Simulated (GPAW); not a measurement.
Computed Ag L₃ edges (GPAW, LDA, full core hole (charged cell), supercells with 7.4 to 7.9 Å between holes, Gaussian full width 2.4 eV up to 4 eV, rising linearly to 3.5 eV at 25 eV) of these absorbers are given in random order:
A. AgI (F-43m): 4 I at 2.80 Å (tetrahedral, site symmetry -43m)
B. AgI (Fm-3m): 6 I at 3.03 Å (octahedral, site symmetry m-3m)

Energy from each zero; mean of 1 over the first 20 eV.

| E (eV) | spectrum 1 | spectrum 2 |
| --- | --- | --- |
| -2.0 | 0.00 | 0.01 |
| -1.5 | 0.01 | 0.01 |
| -1.0 | 0.02 | 0.03 |
| -0.5 | 0.04 | 0.05 |
| 0.0 | 0.08 | 0.08 |
| 0.5 | 0.14 | 0.13 |
| 1.0 | 0.22 | 0.18 |
| 1.5 | 0.31 | 0.25 |
| 2.0 | 0.40 | 0.30 |
| 2.5 | 0.50 | 0.31 |
| 3.0 | 0.58 | 0.30 |
| 3.5 | 0.66 | 0.30 |
| 4.0 | 0.70 | 0.33 |
| 4.5 | 0.73 | 0.45 |
| 5.0 | 0.74 | 0.63 |
| 5.5 | 0.75 | 0.81 |
| 6.0 | 0.77 | 0.93 |
| 6.5 | 0.80 | 0.97 |
| 7.0 | 0.84 | 0.94 |
| 7.5 | 0.89 | 0.89 |
| 8.0 | 0.93 | 0.86 |
| 8.5 | 0.99 | 0.87 |
| 9.0 | 1.06 | 0.91 |
| 9.5 | 1.14 | 0.97 |
| 10.0 | 1.21 | 1.03 |
| 10.5 | 1.24 | 1.09 |
| 11.0 | 1.23 | 1.14 |
| 11.5 | 1.19 | 1.22 |
| 12.0 | 1.14 | 1.33 |
| 12.5 | 1.09 | 1.46 |
| 13.0 | 1.06 | 1.57 |
| 13.5 | 1.06 | 1.61 |
| 14.0 | 1.08 | 1.57 |
| 14.5 | 1.11 | 1.50 |
| 15.0 | 1.17 | 1.42 |
| 15.5 | 1.26 | 1.38 |
| 16.0 | 1.38 | 1.37 |
| 16.5 | 1.50 | 1.36 |
| 17.0 | 1.60 | 1.36 |
| 17.5 | 1.65 | 1.35 |
| 18.0 | 1.64 | 1.37 |
| 18.5 | 1.56 | 1.43 |
| 19.0 | 1.47 | 1.52 |
| 19.5 | 1.38 | 1.64 |
| 20.0 | 1.33 | 1.75 |
| 20.5 | 1.34 | 1.83 |
| 21.0 | 1.39 | 1.86 |
| 21.5 | 1.45 | 1.84 |
| 22.0 | 1.49 | 1.78 |
| 22.5 | 1.49 | 1.71 |
| 23.0 | 1.46 | 1.65 |
| 23.5 | 1.40 | 1.60 |
| 24.0 | 1.34 | 1.57 |
| 24.5 | 1.30 | 1.55 |
| 25.0 | 1.28 | 1.54 |
| 25.5 | 1.28 | 1.53 |
| 26.0 | 1.30 | 1.51 |
| 26.5 | 1.32 | 1.47 |
| 27.0 | 1.32 | 1.41 |
| 27.5 | 1.31 | 1.34 |
| 28.0 | 1.28 | 1.28 |
| 28.5 | 1.23 | 1.24 |
| 29.0 | 1.19 | 1.21 |
| 29.5 | 1.16 | 1.20 |
| 30.0 | 1.15 | 1.21 |
| 30.5 | 1.16 | 1.23 |
| 31.0 | 1.19 | 1.25 |
| 31.5 | 1.24 | 1.28 |
| 32.0 | 1.30 | 1.30 |

The database entry behind the starting cell differs from later determinations by our own check (about 0.3 % short), so it need not match the best structure at ambient conditions.

**Question.** Which spectrum belongs to which crystal?

Spectrum 1 is A (maxima 10.6 eV (1.24), 17.6 eV (1.66) and 22.4 eV (1.49) above its zero). Spectrum 2 is B (maxima 6.6 eV (0.97), 13.6 eV (1.61) and 21.0 eV (1.86) above its zero). After the best relative shift (up to 4 eV allowed) the shapes differ by 16 % r.m.s. (of the curve's own r.m.s. level). Between 0 and 30 eV on the axis shown, they part most near 13.4 eV, where AgI (Fm-3m) is higher by 0.6.

Only the L₃ part is meant: spin–orbit coupling of the core level isn't computed and the L₂ copy isn't added. The script folds with a Gaussian, whereas the core hole's own line is a Lorentzian, so the onset is too steep and the first peak too high. Lifetime broadening is put in by hand, and intensities beyond about 20 eV depend on it. Meshes are coarse enough for small ripples in AgI (F-43m) and AgI (Fm-3m). The structures are entries of the Crystallography Open Database, used as given.

Measured cost of this study's runs, whether or not they are used above (GPAW, LDA, AgI, cutoff 430 eV), all on 4 MPI ranks of Arm Neoverse V2, shared host:

| run | atoms | k-mesh | spectrum's k-mesh | empty bands | core hole | runs | wall time |
| --- | --- | --- | --- | --- | --- | --- | --- |
| SCF | 2 | 7×7×7 | – | – | – | 2 | 5.5 to 6.4 s each |
| SCF | 12 | 2×2×2 | – | – | – | 2 | 23 to 31 s each |
| core-level spectrum | 12 | 2×2×2 | 2×2×2 | 202 | FCH | 1 | 2.5 min |
| core-level spectrum | 12 | 2×2×2 | 2×2×2 | 244 | FCH | 1 | 3.6 min |

[Hosts, paths, dates, database ids (printed as entryN), source tags and the programs' standing remarks are cut or masked in the printed files.]
